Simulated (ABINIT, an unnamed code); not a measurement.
# Quasiparticle gap of CsCaH3 (Pm-3m) in ABINIT, part 3 of 3

How does a plane-wave GW calculation on CsCaH3 (Pm-3m) run from the first input to the gap?

ABINIT 10.8.3.22 (patched build); LDA and many-body steps on it, plane waves. Known limits of the many-body steps: not at the basis limit; no spin-orbit coupling; coarse k mesh.

So far. Step 4 (Empty states on the mesh, 2×2×2 mesh, 63 bands): On this mesh the gap is 2.810 eV. Step 5 (Screening, 2×2×2 mesh, 59 bands, screening to 98 eV): Local fields lower ε∞ by 12 %. On a Γ-centred mesh this coarse the value itself is usually too large, while a short band sum pulls it down.

## 6. Self-energy, 2×2×2 mesh, 59 bands, screening to 98 eV

The self-energy is evaluated for the states that the input lists, and the levels follow from it, in one-shot runs by the linearised quasiparticle equation.

This step: G0W0 on LDA, plane waves, norm-conserving pseudopotentials.

The input, run.abi:

```
acell 3*1.0 Angstrom
rprim 
  4.621186000000 0.000000000000 0.000000000000
  0.000000000000 4.621186000000 0.000000000000
  0.000000000000 0.000000000000 4.621186000000
ntypat 3
znucl 55 20 1
natom 5
typat 1 2 3 3 3
xred 
  0.000000000000 0.000000000000 0.000000000000
  0.500000000000 0.500000000000 0.500000000000
  0.500000000000 0.000000000000 0.500000000000
  0.000000000000 0.500000000000 0.500000000000
  0.500000000000 0.500000000000 0.000000000000
pp_dirpath "pseudos"
pseudos "Cs.upf, Ca.upf, H.upf"
ecut 31
ngkpt 2 2 2
nshiftk 1
shiftk 0 0 0
kptopt 1
chksymbreak 0
istwfk *1
occopt 1
irdwfk 1
optdriver 4
nband 59
gwcalctyp 0
ecutsigx 31
symsigma 1
nkptgw 2
kptgw 
  0.5000000000 0.5000000000 0.0000000000
  0.0000000000 0.0000000000 0.0000000000
bdgw 
  10 14
  10 14
ecuteps 3.6
irdscr 1
ppmodel 1
indata_prefix "in"
outdata_prefix "out"
tmpdata_prefix "tmp"
```

Launch:

```
abinit run.abi > log
```

Numbers of over 12 decimals in the logs are rounded to 6 here.

What it wrote:

```text
.Version 10.8.3.22 of ABINIT. v10.8.2 released Aug 2026.

 Symmetries : space group Pm -3 m (#221); Bravais cP (primitive cubic)
[... echo of the input left out ...]
== DATASET  1 ==================================================================
-   mpi_nproc: 1, omp_nthreads: -1 (-1 if OMP is not activated)

--- !DatasetInfo
iteration_state: {dtset: 1, }
dimensions: {natom: 5, nkpt: 4, mband: 59, nsppol: 1, nspinor: 1, nspden: 1, mpw: 5520, }
cutoff_energies: {ecut:  31.0, pawecutdg:  -1.0, }
electrons: {nelect:   2.20000000E+01, charge:   0.00000000E+00, occopt:   1.00000000E+00, tsmear:   1.00000000E-02, }

 SIGMA: Calculation of the GW corrections

 Based on a program developped by R.W. Godby, V. Olevano, G. Onida, and L. Reining.
 Incorporated in ABINIT by V. Olevano, G.-M. Rignanese, and M. Torrent.
.Using double precision arithmetic ; gwpc =  8

[... cell and pseudopotentials left out ...]
--------------------------------------------------------------------------------

 ==== K-mesh for the wavefunctions ====
 Number of points in the irreducible wedge :     4
[... list of points left out ...]
 Together with 48 symmetry operations and time-reversal symmetry
 yields     8 points in the full Brillouin Zone.

 ==== Q-mesh for screening function ====
 Number of points in the irreducible wedge :     4
[... list of points left out ...]
 Together with 48 symmetry operations and time-reversal symmetry
 yields     8 points in the full Brillouin Zone.

 vcoul_init : cutoff-mode = AUXILIARY_FUNCTION
 q-points for optical limit:   1
     1)      0.000010    0.000020    0.000030
 setmesh: FFT mesh size selected  =    45x   45x   45
          total number of points  =        91125

 Number of electrons calculated from density =   22.0000; Expected =   22.0000
 average of density, n =  0.033034
 r_s =    1.9334
 omega_plasma =   17.5323 [eV]

 === KS Band Gaps ===
  >>>> For spin  1
   Minimum direct gap =   2.8099 [eV], located at k-point      :   0.5000  0.5000  0.0000
   Fundamental gap    =   2.8099 [eV], Top of valence bands at :   0.5000  0.5000  0.0000
                                       Bottom of conduction at :   0.5000  0.5000  0.0000
 SIGMA fundamental parameters:
 PLASMON POLE MODEL  1
 number of plane-waves for SigmaX                 5449
 number of plane-waves for SigmaC and W            203
 number of plane-waves for wavefunctions          5449
 number of bands                                    59
 number of independent spin polarizations            1
 number of spinorial components                      1
 number of k-points in IBZ                           4
 number of q-points in IBZ                           4
 number of symmetry operations                      48
 number of k-points in BZ                            8
 number of q-points in BZ                            8
 number of frequencies for dSigma/dE                 9
 frequency step for dSigma/dE [eV]                0.25
 number of omega for Sigma on real axis              0
 max omega for Sigma on real axis  [eV]           0.00
 zcut for avoiding poles [eV]                     0.10

 EPSILON^-1 parameters (SCR file):
 dimension of the eps^-1 matrix on file            203
 dimension of the eps^-1 matrix used               203
 number of plane-waves for wavefunctions          5449
 number of bands                                    59
 number of q-points in IBZ                           4
 number of frequencies                               2
 number of real frequencies                          1
 number of imag frequencies                          1

 matrix elements of self-energy operator (all in [eV])

 Perturbative Calculation

--- !SelfEnergy_ee
iteration_state: {dtset: 1, }
kpoint     : [   0.500,    0.500,    0.000, ]
spin       : 1
KS_gap     :    2.810
QP_gap     :    5.057
Delta_QP_KS:    2.247
data: !SigmaeeData |
     Band     E0 <VxcDFT>   SigX SigC(E0)      Z dSigC/dE  Sig(E)    E-E0       E
       10   1.393 -10.765 -14.152   2.352   0.782  -0.279 -11.574  -0.809   0.585
       11   1.393 -10.765 -14.152   2.352   0.782  -0.279 -11.574  -0.809   0.585
       12   4.203  -8.802  -3.896  -3.157   0.822  -0.216  -7.364   1.438   5.641
       13   5.627 -10.663  -4.769  -3.482   0.812  -0.232  -8.706   1.957   7.584
       14   5.627 -10.663  -4.769  -3.482   0.812  -0.232  -8.706   1.957   7.584

--- !SelfEnergy_ee
iteration_state: {dtset: 1, }
kpoint     : [   0.000,    0.000,    0.000, ]
spin       : 1
KS_gap     :    6.031
QP_gap     :    9.144
Delta_QP_KS:    3.113
data: !SigmaeeData |
     Band     E0 <VxcDFT>   SigX SigC(E0)      Z dSigC/dE  Sig(E)    E-E0       E
       10   0.726 -10.488 -13.531   2.257   0.778  -0.285 -11.099  -0.611   0.115
       11   0.726 -10.488 -13.531   2.257   0.778  -0.285 -11.099  -0.611   0.115
       12   6.757 -12.781  -5.761  -3.879   0.797  -0.255 -10.279   2.502   9.259
       13   6.757 -12.781  -5.761  -3.879   0.797  -0.255 -10.279   2.502   9.259
       14   6.757 -12.781  -5.761  -3.879   0.797  -0.255 -10.279   2.502   9.259

== END DATASET(S) ==============================================================
================================================================================

 -outvars: echo values of variables after computation  --------
           etotal      0.0000000000E+00
            nband          59
             nkpt           4
          spgroup         221
 [... the other variables as echoed above ...]

 Calculation completed.
```

Hardware: 1 MPI rank of Arm Neoverse V2, shared host.

Numbers from this step:

- G0W0 gap on the points computed: 5.056 eV
- starting gap on the mesh: 2.810 eV
- k of the valence top: 0.5, 0.5, 0
- k of the conduction bottom: 0.5, 0.5, 0
- Z at the valence top: 0.782
- Z at the conduction bottom: 0.822
- least direct G0W0 gap on the computed points: 5.056 eV

The gap on the mesh goes from 2.81 eV to 5.06 eV, a correction of +2.25 eV.

Limits: finite bands, cutoff and mesh; no spin-orbit coupling; coarse k mesh. v1 is the top filled band, c1 the lowest empty one. Levels before and after the correction, in eV, zero at the valence-band top of each column:

```tsv
	conduction bottom	valence top
Kohn-Sham	2.81	0.00
G0W0	5.06	0.00
```

```tsv
	level	energy (eV)
Kohn-Sham	(0.5 0.5 0) v2-v1	0.000
Kohn-Sham	(0.5 0.5 0) c1	2.810
Kohn-Sham	(0.5 0.5 0) c2-c3	4.233
G0W0	(0.5 0.5 0) v2-v1	0.000
G0W0	(0.5 0.5 0) c1	5.056
G0W0	(0.5 0.5 0) c2-c3	6.999
```

## 8. Results

| Quantity | Value |
| --- | --- |
| LDA gap | 2.81 eV, direct |
| G0W0 gap on the mesh | 5.06 eV |
| GW settings | 2×2×2 mesh, 59 bands, screening to 98 eV, Godby-Needs plasmon pole |
| known limits | not at the basis limit; no spin-orbit coupling; coarse k mesh |

In words: G0W0 moves the gap on the mesh from 2.81 eV to 5.06 eV (+2.25 eV), with Z of 0.78 and 0.82 at the edges. Local fields lower the RPA ε∞ on this mesh from 4.89 to 4.33; a Γ-centred mesh this coarse tends to raise both, most where the direct gap is narrow, while a short band sum lowers them. Only 2 of the mesh's irreducible points were corrected, so a valley elsewhere could overtake. The dearest step here is «bands along the symmetry lines». Bands and cutoff are finite, so the gap is not at the basis limit. The miss can reach some tenths of an eV and take either sign; the mesh is an error of its own. In the G0W0 run levels were corrected at 2 k points alone, so a gap called «on the mesh» is the least over those, and an edge elsewhere would be missed. The 2×2×2 mesh is coarse for this cell, which bears on the long-range parts of exchange and screening. This is the ideal cubic cell; many perovskites, halides above all, are cubic only on average, and local tilts or off-centring can widen the gap. The many-body steps are scalar-relativistic: spin-orbit coupling is not in them.

[Paths, hosts, dates, memory and timing lines, banners, echoed tables and standing remarks are left out of the program output.]

[Logs are printed without paths, hosts, clocks, repeated set-up lines and the standing remarks that a program may print on its own settings, such as how far it seeks lower states.]

[Runs of the session that timed out or met a known fault of the program may be left out.]

[Hosts, paths, dates, database ids (printed as entryN), source tags and the programs' standing remarks are cut or masked in the printed files.]

[G0W0 gaps are taken among the corrected bands and points alone; a level outside them can change the order at an edge.]

[Where the unnamed code stands beside ABINIT at settings called matched, ABINIT's density can come from a denser mesh and the files from another edition; pairs whose starting gaps differed by over 0.03 eV were left out, so agreement reads better than it is.]
